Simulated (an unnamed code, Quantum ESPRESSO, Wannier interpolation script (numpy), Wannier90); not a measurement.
# Berry curvature and Hall response of NiPt, part 3 of 3

How large a transverse current does the Berry curvature of NiPt drive, and how does it follow the filling?

Quantum ESPRESSO and Wannier90; PBE, plane waves, spinors with spin–orbit coupling; Wannier interpolation.

So far. Step 2 (Self-consistent run): The run ends ferromagnetic, in the typed pattern.

**9. Interpolation on dense meshes**

Level of this step: Wannier interpolation of PBE plane-wave DFT on spinors with spin-orbit coupling, PseudoDojo norm-conserving fully relativistic potentials; rigid bands, intrinsic parts; majority spin along the axis (Wannier interpolation script (numpy)).

Now the model is summed over the zone. Several meshes show the convergence; the finer ones use the symmetry of the state to skip equivalent points.

A script takes Wannier90's subspace and gauge as they are, with no iterations of its own, and reads the exact spin matrices. Pairs of states closer than 0.02 eV are damped in the spin and orbital sums (the key broadening serves the optics alone). Meshes are rounded to multiples of the Wannier mesh, and the results are averaged over the point group, which imposes its zeros and equalities. Vectors are given as (σ_yz, σ_zx, σ_xy). The axis is that of the majority spin, which the programs print as a positive magnetization (up less down electrons); the magnetic moment of electrons points against their spin, so papers that count along it give the other sign.

Contents of berry.in:

```
seed = w
model = wannier90
reduce_mesh = true
fermi_energy = 20.76402
temperature = 300
threads = 4
electrons = 20
moments = 0.000 -0.000 0.788  0.000 -0.000 0.212
meshes = 30 30 30  60 60 60  90 90 90
outer_window = 10.76 67.02
frozen_window = 10.76 23.76
broadening = 0.1
plane = -0.5 -0.5 -0.0  1 0 0  0 1 0
plane_points = 61
node_window = 0.2
node_mesh = 14
```

On the command line:

```bash
$ python berry.py berry.in
```

Log:

```text
Wannier interpolation of Berry-phase quantities

 bands 74, functions 36, k-points 216 (6 6 6), neighbours 8
 states in the outer window: 68 to 73; frozen: 20 to 24
 subspace: Omega_I = 23.2458 A^2 [...]; least singular value of the projections 1.27e-01; [...]; share on the trial orbitals 0.9823
 total spread 41.7591 A^2
   n      centre (A)                     spread (A^2)
   1    0.0000    0.0000    0.0000     1.5431
   2    0.0000    0.0000    0.0000     1.5559
   3    0.0000    0.0000    0.0000     1.5777
   4    0.0000    0.0000    0.0000     1.5952
   5    0.0000    0.0000    0.0000     1.5497
   6    0.0000    0.0000    0.0000     1.5687
[...]
sums are averaged over 12 operations of the point group (6 with time reversal)
 Fermi level of the model for 20 electrons at 300 K: 20.7704 eV (+6 meV from the typed one)
 model ready after 17 s

 anomalous Hall conductivity at the Fermi level (S/cm)
   mesh            T = 0: yz          zx          xy    |  T: yz          zx          xy       seconds   points summed
   30   30   30          0.0         0.0        17.0  |         0.0         0.0       155.5      20.2     27000
   60   60   60          0.0         0.0       279.3  |         0.0         0.0       274.6      18.5     25056
   90   90   90          0.0         0.0        88.1  |         0.0         0.0       228.0      54.5     74304
 mesh 30 30 30: spin Hall z:xy x:yz y:zx    1561.8    2236.6     761.1; orbital    1019.3     689.3    2288.2; Nernst   0.000   0.000  -3.333
 mesh 60 60 60: spin Hall z:xy x:yz y:zx    1555.1    2280.1     784.4; orbital    1046.7     699.2    2241.3; Nernst   0.000   0.000  -3.186
 mesh 90 90 90: spin Hall z:xy x:yz y:zx    1549.9    2247.4     752.5; orbital    1063.3     713.5    2222.6; Nernst   0.000   0.000  -3.698
 largest part removed by the averaging on the shifted mesh 30 30 30 (noise of model and mesh): ahc 10, shc 57, ohc 74

 at the Fermi level, T = 300 K: states below 20.000, density of states 3.186 /eV a cell
 anomalous Nernst conductivity yz zx xy (A/(m K)):     0.000     0.000    -3.698
 plasma energies xx yy zz (eV):    6.149    6.149    4.982
 spin moment of the model (muB):    0.000    0.000    0.977
 orbital moment about the atoms (muB):   0.0000   0.0000   0.1061
 spin Hall conductivity ((hbar/e) S/cm); rows current, columns field
   x      -283.1        0.0        0.0
             0.0      283.1     2247.4
             0.0     -752.5        0.0
   y         0.0      283.1    -2247.4
           283.1        0.0        0.0
           752.5        0.0        0.0
   z         0.0     1549.9        0.0
         -1549.9        0.0        0.0
             0.0        0.0        0.0
 orbital (atom-centred) Hall conductivity ((hbar/e) S/cm); rows current, columns field
   x      -870.2        0.0        0.0
             0.0      870.2      713.5
             0.0    -2222.6        0.0
   y         0.0      870.2     -713.5
           870.2        0.0        0.0
          2222.6        0.0        0.0
   z         0.0     1063.3        0.0
         -1063.3        0.0        0.0
             0.0        0.0        0.0
[...]
curvature map on 61 x 61 points: largest |Omega| x y z (A^2)      100.7      245.8      184.0

 touching points of neighbouring bands within 0.2 eV: 40 found (16 s; the search isn't exhaustive)
    k (fractional)              lower band  E-EF (eV)  Chern number
   0.0141   0.0125   0.0125       20      -0.171 line or unresolved
  -0.3721   0.1961   0.1961       18      -0.059 line or unresolved
   0.1961  -0.3721   0.1961       18      -0.059 line or unresolved
   0.1961   0.1961  -0.3721       18      -0.059 line or unresolved
  -0.1961   0.3721  -0.1961       18      -0.059 line or unresolved
   0.3721  -0.1961  -0.1961       18      -0.059 line or unresolved
  -0.1961  -0.1961   0.3721       18      -0.059 line or unresolved
   0.0260   0.0260   0.0260       21      -0.164       +1
   0.0290   0.0290  -0.3256       21      -0.027       +1
  -0.3256   0.0290   0.0290       21      -0.027       +1
   0.0290  -0.3256   0.0290       21      -0.027       +1
   0.3155  -0.0509   0.0976       21       0.087 line or unresolved
  -0.0509   0.3155   0.0976       21       0.087 line or unresolved
   0.0976   0.3155  -0.0509       21       0.087 line or unresolved
   0.3155   0.0976  -0.0509       21       0.087 line or unresolved
  -0.0509   0.0976   0.3155       21       0.087 line or unresolved
   0.0976  -0.0509   0.3155       21       0.087 line or unresolved
   0.3892   0.3892  -0.1658       17      -0.048 line or unresolved
  -0.1658   0.3892   0.3892       17      -0.048 line or unresolved
   0.3892  -0.1658   0.3892       17      -0.048 line or unresolved
  -0.3155   0.0509  -0.0976       21       0.087 line or unresolved
   0.0509  -0.3155  -0.0976       21       0.087 line or unresolved
   0.0509  -0.0976  -0.3155       21       0.087 line or unresolved
  -0.0976   0.0509  -0.3155       21       0.087 line or unresolved
  -0.3155  -0.0976   0.0509       21       0.087 line or unresolved
  -0.0976  -0.3155   0.0509       21       0.087 line or unresolved
   0.0065   0.0065  -0.4016       19      -0.018 line or unresolved
   0.0065  -0.4016   0.0065       19      -0.018 line or unresolved
  -0.4016   0.0065   0.0065       19      -0.018 line or unresolved
   0.1098  -0.4095  -0.3996       17       0.032       +1
  -0.4095   0.1098  -0.3996       17       0.032       +1
  -0.4095  -0.3996   0.1098       17       0.032       +1
  -0.0065  -0.0065   0.4016       19      -0.018 line or unresolved
   0.4016  -0.0065  -0.0065       19      -0.018 line or unresolved
  -0.0065   0.4016  -0.0065       19      -0.018 line or unresolved
  -0.3721  -0.4474  -0.0345       20       0.106       +1
  -0.0345  -0.3721  -0.4474       20       0.106       +1
  -0.4474  -0.0345  -0.3721       20       0.106       +1
   0.4474   0.3721   0.0345       20       0.106       -1
   0.0345   0.3721   0.4474       20       0.106       -1

 done after 136 s
```

Wall time 2.3 min (4 threads of Arm Neoverse V1, shared host); peak memory 0.74 GiB; 7.4 min of CPU time.

The model follows the run's bands within 1.5 eV of the Fermi energy to 5.6 meV r.m.s. and 76 meV at worst, inside the 50 and 400 meV that were set as limits.

On the meshes from coarse to fine the Hall conductivity along the spin axis at 300 K reads 156, 275 and 228 S/cm. The last step changes it by about 20 %, so the sum is not converged.

On the meshes from coarse to fine the spin Hall component z:xy at 300 K reads 1562, 1555 and 1550 (hbar/e) S/cm. The last step changes it by under 1 %, so at the Fermi energy the sum has settled for this model.

T = 300 K, mesh [90, 90, 90]. The anomalous Hall conductivity, xy by shift of the Fermi energy, zero at the neutral filling:

```csv
shift of the Fermi energy (eV),"anomalous Hall conductivity, xy (S/cm)"
-1.50,-571
-1.35,-502
-1.20,-425
-1.05,-737
-0.95,-846
-0.80,-2368
-0.65,-1576
-0.50,-1098
-0.35,-738
-0.20,-283
-0.05,53.7
0.00,228
0.05,478
0.20,331
0.35,776
0.50,778
0.65,747
0.80,358
0.95,226
1.05,188
1.20,145
1.35,121
1.50,90.5
```

T = 300 K, mesh [90, 90, 90]. Table of spin Hall conductivity, z:xy by shift of the Fermi energy, zero at the neutral filling:

```csv
shift of the Fermi energy (eV),"spin Hall conductivity, z:xy ((hbar/e) S/cm)"
-1.50,-672
-1.35,-657
-1.20,-124
-1.05,86.8
-0.95,266
-0.80,684
-0.65,1094
-0.50,1289
-0.35,1196
-0.20,1450
-0.05,1536
0.00,1550
0.05,1647
0.20,1860
0.35,1702
0.50,1428
0.65,1140
0.80,798
0.95,616
1.05,538
1.20,457
1.35,412
1.50,385
```

Sign(Ω) log10(1 + |Ω|/Å²), Ω along z of the filled states over k along [1.0, 0.0, 0.0] and k along [0.0, 1.0, 0.0].

Values, 12 rows by 16 columns, each cell a mean:
```
 0.25 -0.54 -0.26 -0.22 -0.26 -0.46 -0.26  0.41  0.72  0.18  0.07  0.04  0.01  0.12  0.07  0.57
-0.43 -0.34 -0.54 -0.53 -0.30 -0.08  0.07  0.39 -0.15  0.11  0.54  0.28  0.21  0.33  0.84 -0.04
-0.16 -0.58 -0.35 -0.05  0.04  0.07  0.06  0.07  0.00  0.01  0.10  0.10  0.10  0.07  0.34 -0.04
-0.14 -0.55 -0.02  0.05  0.07  0.07 -0.01  0.03  0.03  0.09  0.13  0.13  0.10  0.30  0.19  0.03
-0.41 -0.41  0.08  0.09  0.02  0.01  0.04  0.09  0.22  0.30  0.21  0.10  0.05  0.32  0.24  0.08
 0.25  0.84 -0.04  0.00  0.03  0.04  0.16  0.69  1.05  0.43  0.12  0.03  0.00 -0.38  0.47  0.61
 0.61  0.47 -0.38  0.00  0.03  0.12  0.43  1.05  0.69  0.16  0.04  0.03  0.00 -0.04  0.84  0.25
 0.08  0.24  0.32  0.05  0.10  0.21  0.30  0.22  0.09  0.04  0.01  0.02  0.09  0.08 -0.41 -0.41
 0.03  0.19  0.30  0.10  0.13  0.13  0.09  0.03  0.03 -0.01  0.07  0.07  0.05 -0.02 -0.55 -0.14
-0.04  0.34  0.07  0.10  0.10  0.10  0.01  0.00  0.07  0.06  0.07  0.04 -0.05 -0.35 -0.58 -0.16
-0.04  0.84  0.33  0.21  0.28  0.54  0.11 -0.15  0.39  0.07 -0.08 -0.30 -0.53 -0.54 -0.34 -0.43
 0.57  0.07  0.12  0.01  0.04  0.07  0.18  0.72  0.41 -0.26 -0.46 -0.26 -0.22 -0.26 -0.54  0.25
```
Columns: k along [1.0, 0.0, 0.0] from -0.5 to 0.5; rows upwards: k along [0.0, 1.0, 0.0] from -0.5 to 0.5.

Touching points found near the Fermi energy:

```csv
k1,k2,k3,lower band of the model,E - EF (eV),Chern number (0: line or unresolved)
0.0141,0.0125,0.0125,20,-0.171,0
-0.3721,0.1961,0.1961,18,-0.059,0
0.1961,-0.3721,0.1961,18,-0.059,0
0.1961,0.1961,-0.3721,18,-0.059,0
-0.1961,0.3721,-0.1961,18,-0.059,0
0.3721,-0.1961,-0.1961,18,-0.059,0
-0.1961,-0.1961,0.3721,18,-0.059,0
0.026,0.026,0.026,21,-0.164,1
0.029,0.029,-0.3256,21,-0.027,1
-0.3256,0.029,0.029,21,-0.027,1
0.029,-0.3256,0.029,21,-0.027,1
0.3155,-0.0509,0.0976,21,0.087,0
-0.0509,0.3155,0.0976,21,0.087,0
0.0976,0.3155,-0.0509,21,0.087,0
0.3155,0.0976,-0.0509,21,0.087,0
-0.0509,0.0976,0.3155,21,0.087,0
0.0976,-0.0509,0.3155,21,0.087,0
0.3892,0.3892,-0.1658,17,-0.048,0
-0.1658,0.3892,0.3892,17,-0.048,0
0.3892,-0.1658,0.3892,17,-0.048,0
-0.3155,0.0509,-0.0976,21,0.087,0
0.0509,-0.3155,-0.0976,21,0.087,0
0.0509,-0.0976,-0.3155,21,0.087,0
-0.0976,0.0509,-0.3155,21,0.087,0
-0.3155,-0.0976,0.0509,21,0.087,0
-0.0976,-0.3155,0.0509,21,0.087,0
0.0065,0.0065,-0.4016,19,-0.018,0
0.0065,-0.4016,0.0065,19,-0.018,0
-0.4016,0.0065,0.0065,19,-0.018,0
0.1098,-0.4095,-0.3996,17,0.032,1
-0.4095,0.1098,-0.3996,17,0.032,1
-0.4095,-0.3996,0.1098,17,0.032,1
-0.0065,-0.0065,0.4016,19,-0.018,0
0.4016,-0.0065,-0.0065,19,-0.018,0
-0.0065,0.4016,-0.0065,19,-0.018,0
-0.3721,-0.4474,-0.0345,20,0.106,1
-0.0345,-0.3721,-0.4474,20,0.106,1
-0.4474,-0.0345,-0.3721,20,0.106,1
0.4474,0.3721,0.0345,20,0.106,-1
0.0345,0.3721,0.4474,20,0.106,-1
```

Lorentzian half width 0.1 eV; sound only where both levels lie in the frozen window. The interband conductivity by photon energy:

```csv
photon energy (eV),Re xx = Re yy (S/cm),Re zz (S/cm),Re xy (S/cm),Im xy (S/cm)
0.0000,5873,6426,204,0
0.2500,7382,8957,-167,637
0.5000,7661,8780,-739,-30
0.7500,7689,7877,-435,-238
1.0000,7228,7026,-353,-291
1.2500,6847,6724,-282,-402
1.5000,6657,6521,-63,-408
1.7500,6204,6439,-9,-311
2.0000,5432,6291,55,-353
2.2500,4540,5353,170,-211
2.5000,4049,4505,123,-121
2.7500,3853,4113,106,-91
3.0000,3841,3865,59,-67
3.2500,3946,3662,79,-71
3.5000,3798,3483,78,-19
3.7500,3741,3330,19,-3
4.0000,3642,3210,-26,-33
4.2500,3450,3181,3,-85
4.5000,3243,3136,50,-66
4.7500,3036,3162,17,-33
5.0000,3059,3209,8,-57
5.2500,2937,3234,33,-56
5.5000,2921,3341,30,-43
5.7500,2928,3308,20,-46
6.0000,3067,3323,35,-54
```

**10. Spin Hall conductivity by postw90**

postw90 gives one component by its own formula, as a check of size and sign.

Contents of w.win:

```
(the same file with)
berry = true
berry_task = shc
shc_method = qiao
berry_kmesh = 18 18 18
shc_alpha = 2
shc_beta = 3
shc_gamma = 1
kubo_adpt_smr = false
kubo_smr_fixed_en_width = 0.1
fermi_energy_min = 19.7640
fermi_energy_max = 21.7640
fermi_energy_step = 0.1
```

On the command line:

```bash
$ OMP_NUM_THREADS=1 mpirun -n 4 postw90.x w > shc.out
```

Log:

```text
[excerpt: banners, tables of k-points and intermediate centres left out]
                                    SYSTEM
                                    ------
                              Lattice Vectors (Ang)
                    a_1     1.353600   0.781501   4.229645
                    a_2    -1.353600   0.781501   4.229645
                    a_3     0.000000  -1.563002   4.229645
                   Unit Cell Volume:      26.84573  (Ang^3)
                        Reciprocal-Space Vectors (Ang^-1)
                    b_1     2.320917   1.339982   0.495170
                    b_2    -2.320917   1.339982   0.495170
                    b_3     0.000000  -2.679964   0.495170
 *----------------------------------------------------------------------------*
 |   Site       Fractional Coordinate          Cartesian Coordinate (Ang)     |
 +----------------------------------------------------------------------------+
 | ni   1   0.00000   0.00000   0.00000   |    0.00000   0.00000   0.00000    |
 | pt   1   0.50000   0.50000   0.50000   |    0.00000  -0.00000   6.34447    |
 *----------------------------------------------------------------------------*
 *-------------------------------- POSTW90 -----------------------------------*
 |  Number of Wannier Functions               :                36             |
 |  Number of electrons per state             :                 1             |
 |  Scissor shift applied to conduction bands :             0.000             |
 |  Number of valence bands                   :       not defined             |
 |  Fermi energy     :      21 steps from   19.764 to   21.764 eV             |
 |  Output verbosity (1=low, 5=high)          :                 1             |
 |  Timing Level (1=low, 5=high)              :                 1             |
[... cut ...]
 +----------------------------------------------------------------------------+
 | Completeness relation is fully satisfied [Eq. (B1), PRB 56, 12847 (1997)]  |
 +----------------------------------------------------------------------------+
 |                  b_k Vectors (Ang^-1) and Weights (Ang^2)                  |
 |                  ----------------------------------------                  |
 |            No.         b_k(x)      b_k(y)      b_k(z)        w_b           |
 |            ---        --------------------------------     --------        |
 +----------------------------------------------------------------------------+
 |                           b_k Directions (Ang^-1)                          |
 |                           -----------------------                          |
 |            No.           x           y           z                         |
 |            ---        --------------------------------                     |
 +----------------------------------------------------------------------------+
 Reading restart information from file w.chk :
 written on   at 05:28:28 ... done
 Reading overlaps from w.mmn in get_AA_R
 Reading spin matrices from w.spn in get_SS_R : Created
 Reading spin matrices from w.spn in get_SHC_R : Created
 Reading overlaps from w.mmn in get_SHC_R
 Properties calculated in module  b e r r y
   * Spin Hall Conductivity
     Qiao's SHC (Phys.Rev.B 98.214402)
     Fermi energy scan
 Calculation started
   k-points       wall      diff
 Interpolation grid: 18 18 18
 Using fixed smearing
       fixed smearing width    0.100 eV
 Output data files related to Spin Hall conductivity:
   * w-shc-fermiscan.dat
 All done: postw90 exiting
```

The component asked for, x:yz, has its spin off the axis of the moments.

T = 0 K, mesh [18, 18, 18]. Table of spin Hall conductivity, x:yz by shift of the Fermi energy, zero at the Fermi energy typed for the model:

```csv
shift of the Fermi energy (eV),"spin Hall conductivity, x:yz ((hbar/e) S/cm)"
-1.000,555
-0.900,827
-0.800,891
-0.700,1311
-0.600,1282
-0.500,1382
-0.400,1883
-0.300,1877
-0.200,1978
-0.100,2026
0.000,1797
0.100,2255
0.200,1984
0.300,1599
0.400,1419
0.500,1064
0.600,922
0.700,650
0.800,359
0.900,386
1.000,358
```

The scan is centred on the Fermi energy typed for the model. At zero temperature and on this coarse mesh it is a rough check: at zero shift it gives 1797, and the dense sum at 300 K gave 2247 for this component. The two also damp close pairs of states differently (0.1 and 0.02 eV), which matters where spin–orbit splittings are that small.

**11. What came out**

| Quantity | Value |
| --- | --- |
| state | ferromagnetic |
| anomalous Hall conductivity at 300 K (yz, zx, xy) | 0, 0, 228 S/cm |
| anomalous Nernst conductivity at 300 K | 0, 0, -3.7 A/(m K), in doubt |
| spin Hall conductivity z:xy (spin:current,field) at 300 K | 1550 (hbar/e) S/cm |
| Wannier functions | 36, miss along the path 5.6 meV r.m.s. near the Fermi energy |

**Reading.** At 300 K the intrinsic Hall conductivity along the spin axis is 228 S/cm (in doubt, see below). The spin Hall conductivity z:xy is 1550 (hbar/e) S/cm, of the size found in the strongest spin Hall conductors. Within ±1.0 eV this spin Hall component is largest in size, about 1860, with the Fermi energy shifted by 0.20 eV; away from zero shift the mesh wasn't checked. In doubt: the Hall value (not converged in the mesh) and the Nernst value (not converged in the mesh; not checked against a second model). A shift of the Fermi energy by ±0.1 eV moves the largest component between 53.7 and 512 S/cm, so doping, disorder or another functional can change it much. The curvature on the map reaches about 184 Å². The search found 12 touching points with a Chern number within 0.2 eV of the Fermi energy; their charges sum to +8, so the list is not whole. In the results only the spin Hall component with the spin along the moments is given; where spin–orbit splittings are small, it also hangs on the damping of close pairs (0.02 eV here). Only the intrinsic part is computed; wherever there are carriers, scattering adds side-jump and skew parts of either sign. The typed magnetic state was kept; it was not shown to be the lowest, and a real sample may order otherwise. The cell comes from a database of computed structures and need not be a phase that has been made.

[Logs and program files are shortened in this print: banners, set-up blocks, solver, clock and traceback lines can be left out without a mark of their own.]

[Logs are printed without paths, hosts, clocks, repeated set-up lines and the standing remarks that a program may print on its own settings, such as how far it seeks lower states.]

[Hosts, paths, dates, database ids (printed as entryN), source tags and the programs' standing remarks are cut or masked in the printed files.]

[Where a cell is said to come from a database of computed structures, the database is the Materials Project.]

[Lattice constants of own cells that a recipe calls measured were typed without a cited source.]

[This study's Quantum ESPRESSO runs used version 7.5.]
